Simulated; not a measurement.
# The valence band of ZnCu as photoemission sees it, part 2 of 3

What would valence photoemission of ZnCu look like, and what sets its shape?

DFT, LDA, plane-wave PAW, default files, scalar-relativistic (the session's first sound run).

So far. Step 2 (The base run): At this lattice the functional leaves a pressure of -9.9 GPa, which narrows the bands against the functional's own equilibrium. At the Fermi level the DOS is 0.50 states/eV a cell.

**3. With RPBE**

This step: DFT, RPBE, plane-wave PAW, default files, scalar-relativistic.

The run is repeated with RPBE on the same cell, to see how much the levels hang on the functional.

The input, input.yaml:

```yaml
crystal:
  lattice:
    - [2.945, 0.0, 0.0]
    - [0.0, 2.945, 0.0]
    - [0.0, 0.0, 2.945]
  atoms:
    - { symbol: Zn, position: [0.5, 0.5, 0.5] }
    - { symbol: Cu, position: [0.0, 0.0, 0.0] }
kpoints:
  mp_grid: { grid: [14, 14, 14] }
  band_path:
    path:
      - [[0.0, 0.0, 0.0], [0.0, 0.5, 0.0], [0.5, 0.5, 0.0], [0.0, 0.0, 0.0], [0.5, 0.5, 0.5], [0.0, 0.5, 0.0]]
      - [[0.5, 0.5, 0.5], [0.5, 0.5, 0.0]]
    npoints: 15
scf:
  occupations: { method: fermi_dirac, width: 0.05 }
  n_extra_bands: 8
hamiltonian:
  xc: rpbe
  pseudopotentials: { kind: paw }
output:
  forces: true
  stress: true
  dos:
    projected: true
    de: 0.05
    e_range: [-30, 12]
    nscf_kmesh: { grid: [22, 22, 22] }
  fatbands: true
```

Run with:

```
dft run input.yaml --threads 2 --pin off --max-ram 4096MiB --backend cpu --events-out ev --progress --plain --runs-dir out
```

Numbers of over 12 decimals in the logs are rounded to 6 here.

The program printed:

```text
[...]
Crystal: 2 atoms, lattice volume = 25.542 Å³
Basis set: ecut = 420 eV, 485 PW (Γ), exchange–correlation on 40×40×40 points (8 copies of the dense FFT grid, shifted against one another)
Bands: 24, of which v1, the nominal top of the filled ones, is band 16 counted from 1 (15 counted from 0)
Symmetry: 48 space group operations
[...]
k-points: 120 of 2744
[...]
SCF iter   1: F=—  HF=-9954.953950 eV  |F-HF|=—  |Δ(HF+E_count)|=         —  Δρ=8.67e-3  dr2=1.02e-2  ethr=1.77e-3  ⟨swp⟩=5.6  Hψ=12067  notcnv=0  defer=12
[...]
SCF iter   6: F=-9954.952148 eV  HF=-9954.952148 eV  |F-HF|=2.32e-9  |Δ(HF+E_count)|=   1.87e-7  Δρ=4.35e-6  dr2=1.67e-9  ethr=3.23e-10  ⟨swp⟩=7.6  Hψ=12744  notcnv=0
SCF 1 converged in 6 iterations: F = -9954.952148 eV  dr2 = 1.67e-9
[...]
NSCF: frozen V_eff on 92 k-points
[...]
SCF converged after 6 iterations
Free energy (F): -9954.952148 eV
[...]
Internal energy: -9954.949259 eV  (E = F + TS)
E sigma→0 (E₀):  -9954.950703 eV
Entropy (-TS):   -0.002889 eV (-1.445 meV/atom)
Fermi energy:    14.675716 eV
[...]
--- Stress (GPa, compression-positive) ---
        6.541333       0.000000       0.000000
        0.000000       6.541333       0.000000
        0.000000       0.000000       6.541333
  P = ⅓ Tr σ = 6.5413 GPa (65.413 kbar)
--- Band table (eV; the first three rows and the last of 120) ---
  k-point 0: bands = [... 12 lower, 11.9616, 11.9616, 11.9616, 20.8728, 20.8728, 20.8728, 25.8316, 25.8316, ... 4 higher]
  k-point 1: bands = [... 12 lower, 11.9299, 11.9299, 11.9579, 19.9885, 21.0142, 21.0142, 25.8799, 26.3205, ... 4 higher]
  k-point 2: bands = [... 12 lower, 11.8441, 11.8441, 11.9474, 18.2700, 21.4285, 21.4285, 26.0247, 26.6433, ... 4 higher]
  k-point 119: bands = [... 12 lower, 12.2178, 12.2178, 18.5986, 18.9577, 18.9577, 18.9577, 19.1782, 19.1782, ... 4 higher]
```

Elapsed: 7 s, on 2 threads of Arm Neoverse V1, shared host; peak memory 0.37 GiB.

Numbers from this step:

- free energy: -9954.9521 eV
- energy at zero smearing: -9954.9507 eV
- smearing term TS: 0.002889 eV
- Fermi energy: 14.68 eV
- pressure: 6.541 GPa
- share of occupied states in no projected shell: 0.031 of the occupied states in the window
- DOS at the Fermi level: 0.5048 states/eV/cell

The electronic bands at the labelled points (eV, zero at the Fermi level; # counts the bands kept):

```csv
point,#8,#9,#10,#11,#12,#13,#14,#15
Γ,-3.55,-2.70,-2.70,-2.70,6.21,6.21,6.21,11.17
0.53 of the way,-3.56,-3.02,-3.02,-2.74,0.59,8.06,8.06,11.86
X,-3.68,-3.25,-3.25,-2.77,-1.98,11.72,11.72,12.29
0.53 of the way,-3.36,-3.02,-2.82,-2.77,-1.92,5.13,5.65,12.69
M,-2.85,-2.85,-2.46,-1.92,-1.92,1.81,2.10,14.00
0.53 of the way,-3.41,-3.20,-3.01,-2.77,1.86,3.10,8.89,11.88
Γ,-3.55,-2.70,-2.70,-2.70,6.21,6.21,6.21,11.17
0.47 of the way,-3.43,-3.04,-3.04,-3.00,3.15,3.15,4.23,12.61
R,-4.28,-2.44,-2.44,3.94,4.30,4.30,4.30,4.52
0.47 of the way,-3.67,-3.04,-2.77,-1.26,-1.19,6.09,6.19,6.57
X,-3.68,-3.25,-3.25,-2.77,-1.98,11.72,11.72,12.29
jump to R,-4.28,-2.44,-2.44,3.94,4.30,4.30,4.30,4.52
0.53 of the way,-3.81,-2.97,-2.45,0.15,0.15,2.15,2.55,9.36
M,-2.85,-2.85,-2.46,-1.92,-1.92,1.81,2.10,14.00
```

Of the projections kept (Zn s, Zn d, Cu s, Cu d, not projected), the largest for each band there; the rest of the weight can lie on other orbitals:

```csv
point,#8,#9,#10,#11,#12,#13,#14,#15
Γ,Cu d 0.94,Cu d 0.98,Cu d 0.98,Cu d 0.98,not projected 1.00,not projected 1.00,not projected 1.00,not projected 1.00
X,Cu d 1.00,Cu d 1.00,Cu d 1.00,Cu d 1.00,Cu d 0.74,not projected 1.00,not projected 1.00,not projected 1.00
M,Cu d 0.95,Cu d 0.95,Cu d 1.00,not projected 1.00,not projected 1.00,Zn s 0.79,Cu s 0.89,not projected 1.00
Γ,Cu d 0.94,Cu d 0.98,Cu d 0.98,Cu d 0.98,not projected 1.00,not projected 1.00,not projected 1.00,not projected 1.00
R,Cu d 0.97,Cu d 1.00,Cu d 1.00,Zn s 0.99,not projected 0.99,not projected 0.99,not projected 0.99,not projected 0.97
X,Cu d 1.00,Cu d 1.00,Cu d 1.00,Cu d 1.00,Cu d 0.74,not projected 1.00,not projected 1.00,not projected 1.00
```

Side by side:

```csv
quantity,this run,base run,difference
DOS at the Fermi level (states/eV/cell),0.5048,0.5039,9.0e-4
```

Of the bands kept, 2 cross the Fermi level on this path.

**4. With PBEsol**

This step: DFT, PBEsol, plane-wave PAW, default files, scalar-relativistic.

The run is repeated with PBEsol on the same cell, to see how much the levels hang on the functional.

Changes to input.yaml since step 3:

```diff
@@ -19,3 +19,3 @@
 hamiltonian:
-  xc: rpbe
+  xc: pbesol
   pseudopotentials: { kind: paw }
```

The program printed:

```text
[...]
Crystal: 2 atoms, lattice volume = 25.542 Å³
Basis set: ecut = 420 eV, 485 PW (Γ), exchange–correlation on 40×40×40 points (8 copies of the dense FFT grid, shifted against one another)
Bands: 24, of which v1, the nominal top of the filled ones, is band 16 counted from 1 (15 counted from 0)
Symmetry: 48 space group operations
[...]
k-points: 120 of 2744
[...]
SCF iter   1: F=—  HF=-9869.879000 eV  |F-HF|=—  |Δ(HF+E_count)|=         —  Δρ=1.37e-2  dr2=2.59e-2  ethr=1.77e-3  ⟨swp⟩=5.6  Hψ=12078  notcnv=0  defer=10
[...]
SCF iter   6: F=-9869.873611 eV  HF=-9869.873611 eV  |F-HF|=1.18e-9  |Δ(HF+E_count)|=   2.12e-7  Δρ=4.31e-6  dr2=1.25e-9  ethr=3.23e-10  ⟨swp⟩=7.8  Hψ=13103  notcnv=0
SCF 1 converged in 6 iterations: F = -9869.873611 eV  dr2 = 1.25e-9
[...]
SCF converged after 6 iterations
Free energy (F): -9869.873611 eV
[...]
Internal energy: -9869.870734 eV  (E = F + TS)
E sigma→0 (E₀):  -9869.872173 eV
Entropy (-TS):   -0.002877 eV (-1.438 meV/atom)
Fermi energy:    14.335905 eV
[...]
--- Stress (GPa, compression-positive) ---
       -4.743953       0.000000       0.000000
       -0.000000      -4.743953      -0.000000
        0.000000      -0.000000      -4.743953
  P = ⅓ Tr σ = -4.7440 GPa (-47.440 kbar)
--- Band table (eV; the first three rows and the last of 120) ---
  k-point 0: bands = [... 12 lower, 11.6330, 11.6330, 11.6330, 20.4778, 20.4778, 20.4778, 25.5671, 25.5671, ... 4 higher]
  k-point 1: bands = [... 12 lower, 11.6010, 11.6010, 11.6292, 19.6044, 20.6196, 20.6196, 25.6153, 26.0090, ... 4 higher]
  k-point 2: bands = [... 12 lower, 11.5139, 11.5139, 11.6185, 17.8969, 21.0348, 21.0348, 25.7594, 26.2749, ... 4 higher]
  k-point 119: bands = [... 12 lower, 11.8967, 11.8967, 18.1457, 18.6258, 18.6258, 18.6258, 18.8474, 18.8474, ... 4 higher]
```

Elapsed: 7.4 s, on 2 threads; peak memory 0.36 GiB.

This step gave:

- free energy: -9869.8736 eV
- energy at zero smearing: -9869.8722 eV
- smearing term TS: 0.002877 eV
- Fermi energy: 14.34 eV
- pressure: -4.744 GPa
- share of occupied states in no projected shell: 0.0309 of the occupied states in the window
- DOS at the Fermi level: 0.506 states/eV/cell

Electronic bands along the path, in eV, zero at the Fermi level; # counts the bands kept:

```csv
point,#8,#9,#10,#11,#12,#13,#14,#15
Γ,-3.54,-2.68,-2.68,-2.68,6.16,6.16,6.16,11.25
0.53 of the way,-3.54,-3.01,-3.01,-2.73,0.57,8.01,8.01,11.94
X,-3.66,-3.25,-3.25,-2.76,-1.96,11.67,11.67,12.25
0.53 of the way,-3.34,-3.01,-2.80,-2.77,-1.91,5.11,5.63,12.62
M,-2.83,-2.83,-2.44,-1.92,-1.92,1.79,2.08,13.89
0.53 of the way,-3.39,-3.19,-3.00,-2.76,1.85,3.07,8.83,11.87
Γ,-3.54,-2.68,-2.68,-2.68,6.16,6.16,6.16,11.25
0.47 of the way,-3.42,-3.02,-3.02,-2.99,3.15,3.15,4.16,12.62
R,-4.27,-2.42,-2.42,3.83,4.31,4.31,4.31,4.53
0.47 of the way,-3.67,-3.02,-2.75,-1.25,-1.19,6.02,6.20,6.57
X,-3.66,-3.25,-3.25,-2.76,-1.96,11.67,11.67,12.25
jump to R,-4.27,-2.42,-2.42,3.83,4.31,4.31,4.31,4.53
0.53 of the way,-3.81,-2.95,-2.43,0.16,0.16,2.12,2.52,9.29
M,-2.83,-2.83,-2.44,-1.92,-1.92,1.79,2.08,13.89
```

Of the projections kept (Zn s, Zn d, Cu s, Cu d, not projected), the largest for each band there; the rest of the weight can lie on other orbitals:

```csv
point,#8,#9,#10,#11,#12,#13,#14,#15
Γ,Cu d 0.94,Cu d 0.98,Cu d 0.98,Cu d 0.98,not projected 1.00,not projected 1.00,not projected 1.00,not projected 1.00
X,Cu d 1.00,Cu d 1.00,Cu d 1.00,Cu d 1.00,Cu d 0.75,not projected 1.00,not projected 1.00,not projected 1.00
M,Cu d 0.95,Cu d 0.95,Cu d 1.00,not projected 1.00,not projected 1.00,Zn s 0.78,Cu s 0.89,not projected 1.00
Γ,Cu d 0.94,Cu d 0.98,Cu d 0.98,Cu d 0.98,not projected 1.00,not projected 1.00,not projected 1.00,not projected 1.00
R,Cu d 0.97,Cu d 1.00,Cu d 1.00,Zn s 0.99,not projected 0.99,not projected 0.99,not projected 0.99,not projected 0.97
X,Cu d 1.00,Cu d 1.00,Cu d 1.00,Cu d 1.00,Cu d 0.75,not projected 1.00,not projected 1.00,not projected 1.00
```

The two runs compared:

```csv
quantity,this run,base run,difference
DOS at the Fermi level (states/eV/cell),0.506,0.5039,0.00210
```

Of the bands kept, 2 cross the Fermi level on this path.

**5. All-electron datasets**

This step: DFT, LDA, all-electron PAW with datasets made for the crystal, scalar-relativistic.

Datasets made for this crystal, with the cores solved again in each pass, check the frozen files.

Changes to input.yaml since step 4:

```diff
@@ -19,4 +19,4 @@
 hamiltonian:
-  xc: pbesol
-  pseudopotentials: { kind: paw }
+  xc: lda
+  pseudopotentials: { kind: all_electron, datasets: crystal }
 output:
```

The program printed:

```text
hamiltonian.pseudopotentials.datasets: crystal makes datasets for this crystal and solves the spheres of its atoms anew in each pass: cutoff 300.0 eV, the density's 1200.0 eV; recipe <digest>.33, for an error of 0.50 meV an atom under PBE, 1.0 meV for the cell; an energy difference from a run of another recipe may be off by several times the error for the cell, under r2SCAN by more, where some 0.1 meV an atom stays a [...]
[...]
Crystal: 2 atoms, lattice volume = 25.542 Å³
Basis set: ecut = 300 eV, 305 PW (Γ)
Bands: 20, of which v1, the nominal top of the filled ones, is band 12 counted from 1 (11 counted from 0)
Symmetry: 48 space group operations
[...]
k-points: 120 of 2744
[...]
iter 1 solved again at ethr=2.17e-2 eV; its pass at ethr=1.00e-1 eV (dr2=4.99e0 eV) is discarded
[...]
SCF iter  10: F=-93765.448332 eV  HF=-93765.448332 eV  |F-HF|=1.46e-11  |Δ(HF+E_count)|=   2.92e-7  Δρ=2.04e-6  dr2=7.35e-10  ethr=4.64e-9  ⟨swp⟩=2.3  Hψ=3830  notcnv=0
SCF 1 converged in 10 iterations: F = -93765.448330 eV  dr2 = 7.35e-10
  Residual-converged pass: ⟨swp⟩=3.1  Hψ=5015  notcnv=0  max |occ|·‖R‖ = 5.2e-6 eV (tolerance 5.3e-6 eV)  dr2=8.70e-10  dr2_onsite=3.11e-9  max |Δocc| = 1.3e-10
[...]
SCF converged after 10 iterations
Free energy (F): -93765.448330 eV
[...]
Internal energy: -93765.445434 eV  (E = F + TS)
E sigma→0 (E₀):  -93765.446882 eV
Entropy (-TS):   -0.002897 eV (-1.448 meV/atom)
Past the cutoff: the bands carry plane waves up to 1.75 times it, of which those up to 1.5 times it add -0.000397 eV an atom, each by itself; the spheres take 0.000361 eV an atom off the energy for waves past 1.75 times it
By the cutoff:   a pressure is off by up to 0.010 GPa (1.2 times the spheres' own share and the shells' term, over an atom's volume, and 0.004 GPa: a bound that held against runs at twice the plane waves)
Past the cutoffs: a stress includes 0.0023 GPa for waves and charges beyond them, in addition to the slope of what the spheres take
In the spheres:  the bands' charges fall short by 2.8e-6 e at most (sound up to 1e-3), those of shells solved beside the bands by 1.5e-8 e (sound up to 5e-4)
Fermi energy:    15.724869 eV
[...]
--- Stress (GPa, compression-positive) ---
       -9.943997       0.000000       0.000000
        0.000000      -9.943997       0.000000
        0.000000       0.000000      -9.943997
  P = ⅓ Tr σ = -9.9440 GPa (-99.440 kbar)
  It holds what live shells' own plane waves past their cutoff add
--- Band table (eV; the first three rows and the last of 120) ---
  k-point 0: bands = [... 8 lower, 12.9695, 12.9695, 12.9695, 21.8354, 21.8354, 21.8354, 27.0732, 27.0732, ... 2 higher]
  k-point 1: bands = [... 8 lower, 12.9376, 12.9376, 12.9657, 20.9680, 21.9769, 21.9769, 27.1213, 27.4282, ... 2 higher]
  k-point 2: bands = [... 8 lower, 12.8509, 12.8509, 12.9550, 19.2655, 22.3915, 22.3915, 27.2668, 27.6206, ... 2 higher]
  k-point 119: bands = [... 8 lower, 13.2371, 13.2371, 19.3669, 20.0539, 20.0539, 20.0539, 20.2493, 20.2493, ... 2 higher]
```

Wall time 29 s (2 threads); peak memory 0.81 GiB; 55 s of CPU time.

Numbers from this step:

```
free energy                                    : -93765.4483 eV
energy at zero smearing                        : -93765.4469 eV
smearing term TS                               : 0.002897 eV
Fermi energy                                   : 15.72 eV
pressure                                       : -9.944 GPa
share of occupied states in no projected shell : 0.0729 of the occupied states in the window
DOS at the Fermi level                         : 0.504 states/eV/cell
```

Electronic bands along the path, in eV, zero at the Fermi level; # counts the bands kept:

```csv
point,#8,#9,#10,#11,#12,#13,#14,#15
Γ,-3.58,-2.73,-2.73,-2.73,6.13,6.13,6.13,11.37
0.53 of the way,-3.58,-3.06,-3.06,-2.77,0.55,7.98,7.98,12.06
X,-3.70,-3.29,-3.29,-2.81,-2.00,11.62,11.62,12.24
0.53 of the way,-3.38,-3.06,-2.85,-2.79,-1.94,5.08,5.62,12.54
M,-2.88,-2.88,-2.48,-1.88,-1.88,1.72,2.04,13.76
0.53 of the way,-3.42,-3.24,-3.04,-2.81,1.87,3.02,8.80,11.87
Γ,-3.58,-2.73,-2.73,-2.73,6.13,6.13,6.13,11.37
0.47 of the way,-3.46,-3.07,-3.07,-3.03,3.17,3.17,4.08,12.66
R,-4.31,-2.46,-2.46,3.67,4.35,4.35,4.35,4.55
0.47 of the way,-3.71,-3.06,-2.79,-1.27,-1.20,5.95,6.21,6.61
X,-3.70,-3.29,-3.29,-2.81,-2.00,11.62,11.62,12.24
jump to R,-4.31,-2.46,-2.46,3.67,4.35,4.35,4.35,4.55
0.53 of the way,-3.83,-2.99,-2.48,0.18,0.18,2.05,2.49,9.21
M,-2.88,-2.88,-2.48,-1.88,-1.88,1.72,2.04,13.76
```

Of the projections kept (Zn s, Zn p, Zn d, Zn f, Cu s, Cu p, Cu d, Cu f, not projected), the largest for each band there; the rest of the weight can lie on other orbitals:

```csv
point,#8,#9,#10,#11,#12,#13,#14,#15
Γ,Cu d 0.88,Cu d 0.96,Cu d 0.96,Cu d 0.96,Zn p 0.38,Zn p 0.38,Zn p 0.38,not projected 0.46
X,Cu d 0.93,Cu d 0.95,Cu d 0.95,Cu d 0.98,Cu d 0.83,Zn p 0.56,Zn p 0.56,Cu p 0.51
M,Cu d 0.93,Cu d 0.93,Cu d 0.99,not projected 0.39,not projected 0.39,Zn s 0.44,Cu s 0.51,Zn p 0.75
Γ,Cu d 0.88,Cu d 0.96,Cu d 0.96,Cu d 0.96,Zn p 0.38,Zn p 0.38,Zn p 0.38,not projected 0.46
R,Cu d 0.81,Cu d 0.99,Cu d 0.99,Zn s 0.83,Cu p 0.43,Cu p 0.43,Cu p 0.43,Zn p 0.40
X,Cu d 0.93,Cu d 0.95,Cu d 0.95,Cu d 0.98,Cu d 0.83,Zn p 0.56,Zn p 0.56,Cu p 0.51
```

The DOS has structure finer than the step of the table below, so its rows give means over 0.5 eV, whole bins alone (the curve runs from -11.8 to 5.58 eV). Peaks (eV: height): total -7.42: 14.6, -3.52: 8.18, -3.23: 8.56, -2.83: 13.8; Zn 3d -7.42: 13.6; Cu 3d -3.52: 7.04, -3.23: 7.75, -2.83: 13.0; Zn 4p -7.83: 0.0583, -3.83: 0.233, -3.23: 0.155, -1.52: 0.0972; Zn 4s -7.92: 0.184, -5.03: 0.225, 2.77: 0.123.

DOS against E, zero at the Fermi level; means over each step; values in states/eV/cell:

```csv
E (eV),total,Zn 3d,Cu 3d,Zn 4p,Zn 4s,Cu 4p,Cu 4s
-11.0,0,0,0,0,0,0,0
-10.5,0.00789,0,0,2.5e-5,0.00284,2.5e-5,0.00238
-10.0,0.0953,1.8e-4,4.4e-5,0.00114,0.0334,0.00117,0.0278
-9.5,0.163,0.00186,3.4e-4,0.00405,0.0543,0.00421,0.0444
-9.0,0.230,0.0103,0.00128,0.00828,0.0711,0.00889,0.0569
-8.5,0.357,0.0580,0.00409,0.0144,0.0919,0.0165,0.0712
-8.0,3.39,2.60,0.0706,0.0350,0.146,0.0530,0.179
-7.5,11.9,11.0,0.248,0.0371,0.0702,0.0918,0.0412
-7.0,5.00,4.63,0.0631,0.0284,0.0635,0.0295,0.0319
-6.5,0.478,0.177,0.0279,0.0309,0.0738,0.0248,0.0498
-6.0,0.502,0.109,0.0569,0.0428,0.0871,0.0322,0.0583
-5.5,0.566,0.0882,0.115,0.0427,0.110,0.0405,0.0438
-5.0,1.02,0.136,0.374,0.0479,0.202,0.0606,0.0251
-4.5,0.842,0.0700,0.433,0.0631,0.0806,0.0305,0.0348
-4.0,2.29,0.106,1.58,0.177,0.0372,0.0563,0.0707
-3.5,5.75,0.199,4.92,0.147,0.0158,0.0682,0.0270
-3.0,8.17,0.189,7.51,0.0923,0.0142,0.0578,0.0239
-2.5,2.11,0.0525,1.84,0.0407,0.0178,0.0466,0.0207
-2.0,0.716,0.0231,0.437,0.0574,0.0174,0.0476,0.0447
-1.5,0.841,0.0286,0.414,0.0959,0.0262,0.0775,0.0622
-1.0,0.675,0.0296,0.253,0.0953,0.0297,0.0833,0.0481
-0.5,0.581,0.0287,0.178,0.0922,0.0300,0.0831,0.0386
0.0,0.505,0.0269,0.131,0.0867,0.0278,0.0791,0.0313
0.5,0.438,0.0246,0.0987,0.0801,0.0247,0.0731,0.0254
1.0,0.369,0.0216,0.0735,0.0712,0.0206,0.0647,0.0198
1.5,0.304,0.0183,0.0545,0.0612,0.0171,0.0552,0.0150
2.0,0.443,0.0271,0.0964,0.0568,0.0758,0.0480,0.0383
2.5,0.633,0.0457,0.121,0.0633,0.118,0.0502,0.0954
3.0,0.713,0.0518,0.114,0.0839,0.121,0.0689,0.104
3.5,0.702,0.0519,0.0984,0.0964,0.104,0.0835,0.0907
4.0,0.690,0.0521,0.0821,0.0987,0.0980,0.0937,0.0846
4.5,0.694,0.0521,0.0750,0.104,0.0948,0.101,0.0796
5.0,0.676,0.0478,0.0724,0.116,0.0820,0.101,0.0701
```

Side by side:

```csv
quantity,this run,base run,difference
DOS at the Fermi level (states/eV/cell),0.504,0.5039,1.0e-4
```

[end of part 2 of 3]

[Logs are printed without paths, hosts, clocks, repeated set-up lines and the standing remarks that a program may print on its own settings, such as how far it seeks lower states.]

[Hosts, paths, dates, database ids (printed as entryN), source tags and the programs' standing remarks are cut or masked in the printed files.]

[Maps of the electrostatic potential energy from the program leave out the sawtooth potential of an applied field or a dipole correction, so their vacuum need not be flat; work functions include it.]

[Peak lists hold at most the 14 tallest peaks of each spectrum; further lines can be left out.]
